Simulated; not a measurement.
## Optical response of TiSe2

What colour and refractive index does TiSe2 have at this level of theory? The cell comes from an older database entry, whose edges can differ from later determinations, mostly by under a per cent.

Method: DFT, PBE, plane-wave PAW, default files, scalar-relativistic, independent-particle optical response without local fields.

## Step 1: Set-up

The structure is trigonal, space group P-3m1 (No. 164). Conventional cell: a = 3.536 Å, b = 3.536 Å, c = 6.004 Å, α = 90.00°, β = 90.00°, γ = 120.00°. Nearest to Se lie 3 Ti at 2.55 Å. Nearest to Ti lie 6 Se at 2.55 Å. Farther neighbours and most contacts between anions are not listed.

## Step 2: Ground state and bands

The self-consistent density comes first; it also tells whether there is a gap, which decides the occupations and the need for a Drude term.

This step: DFT, PBE, plane-wave PAW, default files, scalar-relativistic, ground state.

Input file input.yaml:

```yaml
crystal:
  lattice:
    - [3.536, 0.0, 0.0]
    - [-1.768, 3.0622658278, 0.0]
    - [0.0, 0.0, 6.004]
  atoms:
    - { symbol: Se, position: [0.6666666667, 0.3333333333, 0.7448] }
    - { symbol: Se, position: [0.3333333333, 0.6666666667, 0.2552] }
    - { symbol: Ti, position: [0.0, 0.0, 0.0] }
kpoints:
  mp_grid: { grid: [7, 7, 4] }
  band_path:
    path:
      - [[0.0, 0.0, 0.0], [0.5, 0.0, 0.0], [0.33333333, 0.33333333, 0.0], [0.0, 0.0, 0.0], [0.0, 0.0, 0.5], [0.5, 0.0, 0.5], [0.33333333, 0.33333333, 0.5], [0.0, 0.0, 0.5]]
      - [[0.5, 0.0, 0.5], [0.5, 0.0, 0.0]]
      - [[0.33333333, 0.33333333, 0.0], [0.33333333, 0.33333333, 0.5]]
    npoints: 6
scf:
  occupations: { method: fermi_dirac, width: 0.05 }
  n_extra_bands: 7
hamiltonian:
  xc: pbe
  pseudopotentials: { kind: paw }
output:
  forces: true
  stress: true
  populations: true
  write_bands: true
  write_density: true
  write_potential: true
  elf: true
  volumetric_format: npy
```

Run with:

```console
$ dft run input.yaml --threads 4 --pin off --max-ram 8192MiB --backend cpu --events-out ev --progress --plain --runs-dir out
```

Numbers of over 12 decimals in the logs are rounded to 6 here.

What it wrote:

```text
scf.n_extra_bands = 7 over 22 filled bands (N_el = 44.0): the run solves 29 bands
Engine: dft, x86_64-unknown-linux-gnu
Pseudopotentials: kind: paw
Pseudopotential: Se, paw, valence charge 16, recommended cutoff 420 eV (normal), Se.paw
Pseudopotential: Ti, paw, valence charge 12, recommended cutoff 420 eV (normal), Ti.paw
Functional definition: PBE
  parameter kappa = 0.804
  parameter beta = 0.066725
  exchange = pbe_x(kappa = kappa, mu = beta*pi^2/3)
  correlation = pbe_c(beta = beta)
Crystal: 3 atoms, lattice volume = 65.012 Å³
Basis set: ecut = 420 eV, 1287 PW (Γ), exchange–correlation on 48×48×90 points (8 copies of the dense FFT grid, shifted against one another)
Bands: 29, of which v1, the nominal top of the filled ones, is band 22 counted from 1 (21 counted from 0)
Symmetry: 12 space group operations
Space group: P-3m1 (ITA 164), of the structure as read, at distance tolerance 4.0e-5 Å
k-points: 28 of 196
Non-local potential: Se, projectors of the file, l = 0: 2, l = 1: 2, l = 2: 3, l = 3: 1
Non-local potential: Ti, projectors of the file, l = 0: 3, l = 1: 2, l = 2: 3, l = 3: 1
PAW form: soft (Blöchl's): semilocal exchange-correlation on the pseudo side does not see the compensation charge
PAW one-centre angular grid: Se, 590 points (default); XC on 64 Gauss nodes
PAW one-centre angular grid: Ti, 590 points (default); XC on 64 Gauss nodes
Initial density: superposition of atomic densities (neutral atoms: chi_scale 0, normalization atom), corrected by the library's trained network
Initial wavefunctions: pseudopotential atomic-orbital guess
Functional: x = pbe(κ = 0.804, μ = 0.219515), c = pbe(β = 0.066725)
SCF iter   1: F=—  HF=-13441.172300 eV  |F-HF|=—  |Δ(HF+E_count)|=         —  Δρ=2.05e-3  dr2=5.37e-3  ethr=1.77e-3  ⟨swp⟩=5.9  Hψ=3408  notcnv=0  defer=2
preconditioner: auto → LDOS  [metal: Δε(μ)=0.119 eV  Ē_g=8.632 eV  σ=0.050 eV  W_gap=0.49  n_scr=22 (ndim 8)  ℏωp=18.4 eV  f_vac=0.032  D(μ)=1.08/eV (n_scr^D=2)  β→1.0]
SCF iter   2: F=—  HF=-13441.173248 eV  |F-HF|=—  |Δ(HF+E_count)|=   9.48e-4  Δρ=2.46e-3  dr2=8.72e-3  ethr=1.22e-5  ⟨swp⟩=2.0  Hψ=1196  notcnv=0  defer=19
SCF iter   3: F=—  HF=-13441.172414 eV  |F-HF|=—  |Δ(HF+E_count)|=   8.34e-4  Δρ=4.46e-4  dr2=2.28e-4  ethr=1.22e-5  ⟨swp⟩=2.0  Hψ=907  notcnv=0  defer=19
SCF iter   4: F=—  HF=-13441.172391 eV  |F-HF|=—  |Δ(HF+E_count)|=   2.34e-5  Δρ=2.68e-5  dr2=4.69e-7  ethr=5.19e-7  ⟨swp⟩=1.3  Hψ=798  notcnv=0  defer=19
SCF iter   5: F=—  HF=-13441.172394 eV  |F-HF|=—  |Δ(HF+E_count)|=   3.11e-6  Δρ=1.49e-5  dr2=2.03e-7  ethr=1.07e-9  ⟨swp⟩=2.1  Hψ=1409  notcnv=0  defer=19
SCF iter   6: F=-13441.172394 eV  HF=-13441.172394 eV  |F-HF|=2.42e-9  |Δ(HF+E_count)|=   7.14e-8  Δρ=2.62e-6  dr2=4.20e-9  ethr=2.27e-10  ⟨swp⟩=10.7  Hψ=5054  notcnv=0
SCF 1 converged in 6 iterations: F = -13441.172394 eV  dr2 = 4.20e-9
  greatest PAW one-centre occupation: 1.000 electrons in one spin orbital (limit 2), on the Se atom at site 1 (counted from 0), in its partial waves of l = 2
NSCF: frozen V_eff on 57 k-points
SCF converged after 6 iterations
Free energy (F): -13441.172394 eV
Harris-Foulkes:  -13441.172394 eV  (|F-HF|=2.42e-9)
Internal energy: -13441.163368 eV  (E = F + TS)
E sigma→0 (E₀):  -13441.167881 eV
Entropy (-TS):   -0.009026 eV (-3.009 meV/atom)
Fermi energy:    9.675886 eV
--- Per-component energies (eV) ---
  E_band       = -922.458038
  E_kinetic    = 509.518735
  E_local      = -5777.826032  (includes V_loc(G=0)·N_el)
  E_nonlocal   = -1185.005952
  E_hartree    = 2790.798272
  E_xc         = -307.004375
  E_vxc        = -319.792097  (∫ρ·V_xc dr)
  E_paw        = -4868.996120  (= ΣΔE_a)
  E_vpaw       = 269.051956  (= ΣTr[D̂ρ^β])
  E_aug_tail   = -0.001079  (compensation charges beyond the density's cutoff)
  E_ewald      = -4602.646816
  E_smearing   = -0.009026  (= −TS)
  E_closure    = 0.000000  (closes the sum)
  Σ components = -13441.172394   (vs F -13441.172394, Δ=0.00e0)
--- Forces (eV/Å), atoms counted from 1 ---
  atom   1  Se    -0.00000000     0.00000000    -0.08281050
  atom   2  Se     0.00000000    -0.00000000     0.08281050
  atom   3  Ti    -0.00000000    -0.00000000     0.00000000
  max |Σ_I F_I| component: 1.39e-17 eV/Å
--- Stress (GPa, compression-positive) ---
        0.916780      -0.000000      -0.000000
       -0.000000       0.916780      -0.000000
       -0.000000      -0.000000       2.436861
  P = ⅓ Tr σ = 1.4235 GPa (14.235 kbar)
--- Band table (eV; the first three rows and the last of 28) ---
  k-point 0: bands = [... 18 lower, 7.3461, 9.8379, 10.1263, 10.1263, 10.1269, 10.1269, 10.3166, 12.9783, ... 3 higher]
  k-point 1: bands = [... 18 lower, 7.3733, 8.4861, 10.0112, 10.0112, 10.1223, 10.1223, 10.7706, 13.1412, ... 3 higher]
  k-point 2: bands = [... 18 lower, 7.4017, 7.4017, 9.9068, 9.9068, 10.1130, 10.1130, 10.8883, 13.3020, ... 3 higher]
  k-point 27: bands = [... 18 lower, 6.2985, 6.6754, 7.6119, 7.6205, 10.6522, 10.8288, 11.1359, 12.7118, ... 3 higher]
--- Löwdin populations: 3 sites ---
  site symbol       q [e]
     0     Se     16.2821
     1     Se     16.2821
     2     Ti     11.2870
  spilling = 0.003380 (of n_electrons = 44.000000)
```

Wall time 0.8 s (4 threads of Intel Xeon 6975P-C (Granite Rapids), shared host); peak memory 0.45 GiB.

Numbers from this step:

| Item | Value |
| --- | --- |
| free energy | -13441.1724 eV |
| Fermi energy | 9.676 eV |
| electrons | 44 |
| symmetry operations | 12 |
| pressure | 1.423 GPa |
| volume | 65.01 Å³ |
| gap on the path | 0 eV |

There are states at the Fermi level within the smearing, so the occupations stay smeared and the carriers get a Drude term. The cell is left with a pressure of 1.4 GPa and forces up to 0.08 eV/Å, as it stands unrelaxed at this level.

The electronic bands at the labelled points (eV, zero at the Fermi level; # counts the bands kept):

```tsv
point	#3	#4	#5	#6	#7	#8	#9	#10
Γ	-2.33	0.16	0.45	0.45	0.45	0.45	0.64	3.30
halfway	-2.81	-2.22	-1.01	-0.77	0.31	1.35	1.39	3.14
M	-2.78	-2.72	-2.30	-1.41	0.09	1.34	1.73	3.19
halfway	-2.83	-2.83	-2.56	-2.22	0.84	1.41	1.66	2.81
K	-3.97	-2.59	-2.59	-2.40	1.09	1.62	1.62	2.57
halfway	-3.19	-2.37	-1.84	-0.87	0.57	1.48	1.53	2.55
Γ	-2.33	0.16	0.45	0.45	0.45	0.45	0.64	3.30
halfway	-2.30	-1.19	0.34	0.34	0.45	0.45	1.09	3.46
A	-2.27	-2.27	0.23	0.23	0.44	0.44	1.21	3.63
halfway	-2.50	-2.25	-1.42	-0.96	0.33	1.45	1.76	2.58
L	-2.72	-2.51	-1.23	-1.01	-0.17	1.34	1.70	3.08
halfway	-2.85	-2.80	-2.06	-1.62	0.51	1.39	1.54	2.87
H	-3.82	-3.15	-2.10	-2.10	1.10	1.25	1.25	3.39
halfway	-2.54	-2.13	-1.89	-1.39	0.77	1.11	1.84	2.73
A	-2.27	-2.27	0.23	0.23	0.44	0.44	1.21	3.63
jump to L	-2.72	-2.51	-1.23	-1.01	-0.17	1.34	1.70	3.08
halfway	-2.83	-2.42	-1.88	-1.20	0.01	1.34	1.72	3.35
M	-2.78	-2.72	-2.30	-1.41	0.09	1.34	1.73	3.19
jump to K	-3.97	-2.59	-2.59	-2.40	1.09	1.62	1.62	2.57
halfway	-4.13	-2.72	-2.33	-2.33	1.10	1.41	1.41	2.97
H	-3.82	-3.15	-2.10	-2.10	1.10	1.25	1.25	3.39
```

ELF in the ac plane at fractional y = 0.000, with atoms of Ti within 0.2 Å of it. It is the smooth field of the valence electrons, not physical close to the nuclei.

Values, 23 rows by 14 columns, each cell a mean:
```
0.20 0.45 0.62 0.35 0.11 0.16 0.28 0.32 0.26 0.14 0.13 0.44 0.61 0.39
0.54 0.60 0.53 0.25 0.16 0.31 0.45 0.49 0.43 0.28 0.15 0.31 0.56 0.59
0.41 0.37 0.25 0.18 0.32 0.53 0.62 0.64 0.61 0.50 0.27 0.18 0.28 0.38
0.08 0.08 0.13 0.30 0.55 0.68 0.71 0.71 0.70 0.67 0.50 0.25 0.12 0.08
0.06 0.10 0.21 0.45 0.65 0.71 0.73 0.72 0.73 0.71 0.61 0.39 0.18 0.08
0.09 0.14 0.27 0.50 0.66 0.72 0.73 0.73 0.73 0.71 0.64 0.44 0.24 0.12
0.09 0.13 0.24 0.45 0.63 0.70 0.73 0.73 0.72 0.69 0.59 0.40 0.22 0.12
0.07 0.09 0.18 0.36 0.56 0.66 0.71 0.72 0.70 0.65 0.51 0.31 0.16 0.08
0.04 0.05 0.10 0.23 0.41 0.54 0.61 0.63 0.60 0.52 0.36 0.19 0.09 0.05
0.02 0.02 0.05 0.10 0.19 0.27 0.33 0.35 0.32 0.25 0.16 0.08 0.04 0.02
0.01 0.01 0.02 0.04 0.07 0.09 0.12 0.12 0.11 0.09 0.06 0.03 0.02 0.01
0.01 0.01 0.02 0.03 0.05 0.07 0.09 0.10 0.09 0.07 0.05 0.03 0.02 0.01
0.02 0.02 0.04 0.08 0.15 0.22 0.27 0.28 0.26 0.21 0.13 0.07 0.03 0.02
0.03 0.04 0.08 0.19 0.34 0.47 0.54 0.56 0.53 0.45 0.30 0.15 0.07 0.04
0.06 0.08 0.16 0.33 0.52 0.64 0.69 0.70 0.68 0.62 0.48 0.28 0.14 0.07
0.09 0.12 0.23 0.44 0.62 0.70 0.73 0.73 0.72 0.69 0.58 0.38 0.20 0.11
0.10 0.14 0.27 0.50 0.66 0.72 0.73 0.74 0.73 0.71 0.63 0.44 0.24 0.13
0.07 0.11 0.24 0.48 0.66 0.72 0.73 0.73 0.73 0.71 0.63 0.41 0.20 0.09
0.07 0.08 0.14 0.34 0.58 0.69 0.71 0.71 0.71 0.68 0.53 0.28 0.13 0.07
0.28 0.25 0.18 0.20 0.40 0.59 0.66 0.67 0.65 0.57 0.34 0.17 0.19 0.26
0.57 0.59 0.48 0.22 0.19 0.36 0.50 0.53 0.48 0.33 0.17 0.27 0.51 0.59
0.30 0.50 0.62 0.33 0.11 0.19 0.31 0.36 0.29 0.16 0.13 0.42 0.62 0.45
0.04 0.30 0.60 0.39 0.10 0.12 0.22 0.26 0.20 0.10 0.14 0.47 0.56 0.21
```
Atoms in or near the plane, at fractional coordinates: Ti at (0.00, 0.00).

Electrostatic potential energy in the ac plane at fractional y = 0.000, with atoms of Ti within 0.2 Å of it. With pseudopotentials it is smooth inside the atoms' cores, unlike the true potential.

Ten even steps from '0' (-29 eV) to '9' (14 eV), each cell a mean:
```
00037899986200
00257899987420
23578888888643
67788888888876
88888877788888
99998877788999
99999877889999
99999888899999
99999999999999
99999999999999
99999999999999
99999999999999
99999999999999
99999999999999
99999988899999
99999887889999
99998877789999
88888877788988
77888888888877
34678888888754
01257899987521
00147899986300
00036899986200
```
Atoms in or near the plane, at fractional coordinates: Ti at (0.00, 0.00).

## Step 3: Spectrum

With the density converged, the vertical transitions are summed over the zone.

This step: DFT, PBE, plane-wave PAW, default files, scalar-relativistic, independent-particle optical response without local fields.

input.yaml, the sections that differ from step 2:

```yaml
kpoints:
  mp_grid: { grid: [10, 10, 5] }
scf:
  occupations: { method: fermi_dirac, width: 0.05 }
output:
  optics:
    e_range: [0, 20]
    de: 0.05
    sigma: 0.1
    drude_damping: 0.05
    nscf_kmesh: { grid: [12, 12, 6] }
    bands: { spectra_wanted_up_to: 20 }
# crystal, hamiltonian: as in step 2
```

What it wrote:

```text
[...]
Crystal: 3 atoms, lattice volume = 65.012 Å³
Basis set: ecut = 420 eV, 1287 PW (Γ)
Bands: 27, of which v1, the nominal top of the filled ones, is band 22 counted from 1 (21 counted from 0)
Symmetry: 12 space group operations
[...]
k-points: 58 of 500
[...]
SCF iter   1: F=—  HF=-13441.176665 eV  |F-HF|=—  |Δ(HF+E_count)|=         —  Δρ=2.63e-3  dr2=9.72e-3  ethr=1.77e-3  ⟨swp⟩=5.7  Hψ=5846  notcnv=0
[...]
SCF iter   9: F=-13441.176670 eV  HF=-13441.176670 eV  |F-HF|=7.28e-12  |Δ(HF+E_count)|=  8.19e-11  Δρ=2.62e-8  dr2=4.47e-13  ethr=1.00e-12  ⟨swp⟩=3.0  Hψ=3402  notcnv=0
SCF 1 converged in 9 iterations: F = -13441.176670 eV  dr2 = 4.47e-13
[...]
NSCF: frozen V_eff on 100 k-points
output.optics: what the bands over the 60 summed would add to eps1, eps2 and the energy-loss function is held between a lower and an upper bound (7 Lanczos steps). eps1, eps2 and their loss function (loss_summed_bands) are given on every row as the summed bands alone make them. Along an axis, on a row where the two bounds hold the loss function to about 1 % of the greater of itself and 0.5 % of |1/eps|, its cell (loss_completed) is given, with the completed eps1 and eps2 that it is formed of (a cell that is left empty reads nan in the table and null in the record). The two bounds hold it so along every axis on all 400 rows up to 20.000 eV. [rest of the remark cut]
SCF converged after 9 iterations
Free energy (F): -13441.176670 eV
[...]
Internal energy: -13441.170749 eV  (E = F + TS)
E sigma→0 (E₀):  -13441.173709 eV
Entropy (-TS):   -0.005921 eV (-1.974 meV/atom)
Fermi energy:    9.654249 eV
[...]
--- Band table (eV; the first three rows and the last of 58) ---
  k-point 0: bands = [... 18 lower, 7.3436, 9.8399, 10.1168, 10.1168, 10.1309, 10.1309, 10.3088, 12.9745, ... 1 higher]
  k-point 1: bands = [... 18 lower, 7.3622, 8.8402, 10.0485, 10.0485, 10.1157, 10.1157, 10.6993, 13.0875, ... 1 higher]
  k-point 2: bands = [... 18 lower, 7.3935, 7.4505, 9.9309, 9.9309, 10.1048, 10.1048, 10.8652, 13.2677, ... 1 higher]
  k-point 57: bands = [... 18 lower, 6.0616, 6.7015, 7.5100, 7.6028, 10.6885, 10.8813, 11.0825, 12.7167, ... 1 higher]
```

It took 2.1 min on 4 threads; peak memory 1.6 GiB.

Read-outs, printed or worked out from the files:

- main peak of the optical conductivity above 1 eV, first axis: 9.240 eV
- Drude plasma energy, first axis: 2.676 eV
- bands summed: 60
- spectra valid up to: 30.22 eV
- program's estimate of the k-sum error in Im epsilon: 0.05 %
- electrons in the f-sum: 20.73

The Im ε by photon energy; read off at these points:

```tsv
photon energy (eV)	E ∥ x or y	E ∥ z
0.50	8.72	6.20
1.00	28.1	8.81
1.20	35.3	9.22
1.30	35.1	9.30
1.50	33.4	8.50
2.00	7.41	5.89
2.50	9.02	6.12
3.00	8.60	7.15
3.30	12.3	12.7
3.50	11.5	13.9
3.70	11.1	14.6
4.00	10.9	12.1
4.50	9.69	10.9
5.00	6.78	7.49
5.50	5.46	6.88
6.00	3.62	4.68
6.50	1.82	3.57
7.00	1.87	3.86
7.50	2.38	4.18
8.00	3.70	5.61
8.50	5.52	7.21
9.00	5.50	5.39
9.25	5.69	4.84
9.50	4.54	3.84
10.00	4.22	3.57
10.50	3.82	4.24
11.00	3.62	3.90
11.50	2.95	2.96
12.00	2.37	2.43
12.50	2.03	2.26
13.00	1.98	2.35
13.50	1.70	1.48
14.00	1.81	1.34
14.50	1.22	0.958
15.00	1.02	0.859
15.50	0.816	0.664
16.00	0.672	0.627
16.50	0.533	0.525
17.00	0.445	0.448
17.50	0.413	0.498
18.00	0.362	0.453
18.50	0.319	0.352
19.00	0.270	0.302
19.50	0.256	0.276
20.00	0.216	0.203
```

Table of Re ε by photon energy:

```tsv
photon energy (eV)	E ∥ x or y	E ∥ z
1	22.4	10.5
2	-2.70	7.89
3	5.30	11.7
4	1.26	3.76
5	-2.69	-0.404
6	-2.35	-0.206
7	1.26	1.91
8	2.87	2.66
9	0.546	-1.13
10	-0.546	-0.927
11	-1.13	-1.63
12	-1.52	-1.76
13	-1.07	-1.40
14	-1.22	-1.33
15	-1.02	-0.929
16	-0.739	-0.614
17	-0.440	-0.340
18	-0.215	-0.209
19	-0.0495	-0.0791
20	0.103	0.0655
```

The reflectivity at normal incidence has structure finer than the step of the table below, so its rows give means over 0.5 eV, whole bins alone (the curve runs from 0.3 to 20 eV). Peaks (eV: height): E ∥ x or y 1.60: 67.4, 4.50: 47.6, 16.20: 48.4; E ∥ z 0.75: 36.3, 4.45: 44.3, 6.40: 34.3, 9.35: 39.5, 12.00: 43.5, 14.40: 50.8.

Reflectivity at normal incidence against photon energy; means over each step:

```tsv
photon energy (eV)	E ∥ x or y (%)	E ∥ z (%)
1.0	54.9	36.0
1.5	63.8	33.6
2.0	45.9	29.5
2.5	33.1	30.7
3.0	35.4	35.1
3.5	41.0	42.3
4.0	41.8	42.5
4.5	46.8	43.9
5.0	45.7	39.3
5.5	41.1	37.5
6.0	44.1	31.6
6.5	31.2	28.0
7.0	10.7	19.1
7.5	13.2	21.6
8.0	19.2	27.0
8.5	26.7	36.2
9.0	30.8	37.9
9.5	34.1	36.8
10.0	32.2	31.7
10.5	33.8	31.5
11.0	35.4	37.6
11.5	37.2	39.2
12.0	40.3	41.6
12.5	37.0	38.4
13.0	35.8	40.3
13.5	36.0	47.8
14.0	39.4	46.5
14.5	44.3	49.8
15.0	45.1	47.7
15.5	46.9	49.2
16.0	47.2	44.6
16.5	47.0	43.7
17.0	44.7	39.1
17.5	41.1	34.7
18.0	38.1	33.8
18.5	35.8	35.8
19.0	31.3	31.8
19.5	25.4	29.3
```

Values under 1 per cm are given as 1. Absorption coefficient against photon energy:

```tsv
photon energy (eV)	E ∥ x or y (1/cm)	E ∥ z (1/cm)
0.500	75806	51677
1.000	2.6e5	1.3e5
1.500	6.8e5	2.1e5
2.000	4.7e5	2.0e5
2.500	4.0e5	2.4e5
3.000	4.7e5	3.1e5
3.500	7.6e5	7.0e5
4.000	8.9e5	8.6e5
4.500	1.1e6	1.1e6
5.000	1.1e6	1.0e6
5.500	1.1e6	1.1e6
6.000	1.1e6	9.5e5
6.500	7.9e5	9.7e5
7.000	5.0e5	7.8e5
7.500	5.4e5	8.7e5
8.000	7.7e5	1.1e6
8.500	1.2e6	1.6e6
9.000	1.4e6	1.7e6
9.500	1.6e6	1.6e6
10.000	1.6e6	1.5e6
10.500	1.7e6	1.7e6
11.000	1.8e6	1.9e6
11.500	1.7e6	1.8e6
12.000	1.8e6	1.9e6
12.500	1.7e6	1.8e6
13.000	1.7e6	1.9e6
13.500	1.6e6	1.9e6
14.000	1.9e6	1.8e6
14.500	1.7e6	1.7e6
15.000	1.7e6	1.6e6
15.500	1.6e6	1.5e6
16.000	1.5e6	1.4e6
16.500	1.4e6	1.3e6
17.000	1.3e6	1.2e6
17.500	1.2e6	1.2e6
18.000	1.0e6	1.1e6
18.500	9.4e5	1.0e6
19.000	7.8e5	8.5e5
19.500	6.7e5	7.8e5
20.000	5.3e5	5.5e5
```

Loss function −Im 1/ε at q → 0 against energy loss; read off at these points:

```tsv
energy loss (eV)	E ∥ x or y	E ∥ z
0.50	0.0756	0.0586
1.00	0.0218	0.0471
1.50	0.0290	0.0627
2.00	0.119	0.0608
2.50	0.0815	0.0499
3.00	0.0842	0.0382
3.50	0.0826	0.0522
4.00	0.0909	0.0754
4.50	0.0972	0.0918
5.00	0.127	0.133
5.50	0.170	0.144
6.00	0.194	0.213
6.50	0.444	0.270
6.70	0.683	0.348
7.00	0.368	0.208
7.50	0.220	0.192
8.00	0.169	0.146
8.50	0.161	0.139
9.00	0.180	0.178
9.50	0.211	0.228
10.00	0.233	0.263
10.50	0.246	0.232
11.00	0.251	0.218
11.50	0.289	0.264
12.00	0.299	0.270
12.50	0.371	0.331
13.00	0.391	0.315
13.50	0.448	0.318
14.00	0.379	0.377
14.50	0.441	0.420
15.00	0.489	0.537
15.50	0.576	0.611
16.00	0.674	0.815
16.50	0.863	1.02
17.00	1.14	1.42
17.50	1.51	1.52
18.00	2.04	1.82
18.50	2.57	2.27
19.00	3.58	3.10
19.50	3.85	3.58
19.75	4.13	4.54
19.85	4.08	4.72
20.00	3.78	4.46
```

From ε follow the optical constants at some laser and lamp lines:

```tsv
wavelength (nm)	n xy	k xy	R (%) xy	1/α xy	n z	k z	R (%) z	1/α z
1550	5.06	2.199	51.3	56 nm	3.50	1.301	36.2	95 nm
1064	5.12	3.430	58.4	25 nm	3.45	1.323	36.0	64 nm
800	3.26	4.545	66.4	14 nm	3.08	1.326	33.1	48 nm
633	1.61	2.495	50.6	20 nm	2.97	1.018	29.2	50 nm
450	2.65	1.828	36.4	20 nm	3.29	0.902	31.5	40 nm
365	2.78	2.142	41.1	14 nm	3.65	1.866	41.8	16 nm
308	2.46	2.213	41.7	11 nm	2.88	2.132	41.2	11 nm
```

A polished face would reflect 32 % of daylight and look faintly pink-red (CIE x = 0.327, y = 0.312 under D65).

## Step 4: What came out

| Property | Result |
| --- | --- |
| gap on the path | 0 eV |
| main peak of the optical conductivity above 1 eV, first axis | 9.24 eV |
| Drude plasma energy, first axis | 2.68 eV |

**Reading.** At this level (PBE, independent particles) TiSe2 is a metal with a Drude plasma energy of 2.7 eV along x, 2.7 eV along y and 1.7 eV along z; it reflects 27 % at 550 nm for E ∥ x. Along x the bare Drude plasma energy is 2.7 eV; Re ε first rises through zero at 0.47 eV, far lower, because interband transitions screen the carriers. Im ε is 8.2 there, so the loss peak at that energy is weak. A polished face would reflect 32 % of daylight and look faintly pink-red (CIE x = 0.327, y = 0.312 under D65). In the base run ε includes the program's bounded estimate of what the bands above those summed add. The carriers' damping of 0.05 eV is typed, not computed; at 0.8 eV the carriers give 3 % of Im ε along the first axis; the rest comes from the sum over bands, which at low energy also holds close bands and the noise of the mesh. The run has no spin polarisation; magnetic order or correlation, untested here, could change the spectrum. The Fermi-Dirac width of 0.05 eV acts as an electron temperature of 580 K in the carriers' term. Besides steps told in other documents, this task had 1 step that ran out of time; those not told in a step above aren't shown.

[Logs are printed without paths, hosts, clocks, repeated set-up lines and the standing remarks that a program may print on its own settings, such as how far it seeks lower states.]

[Hosts, paths, dates, database ids (printed as entryN), source tags and the programs' standing remarks are cut or masked in the printed files.]
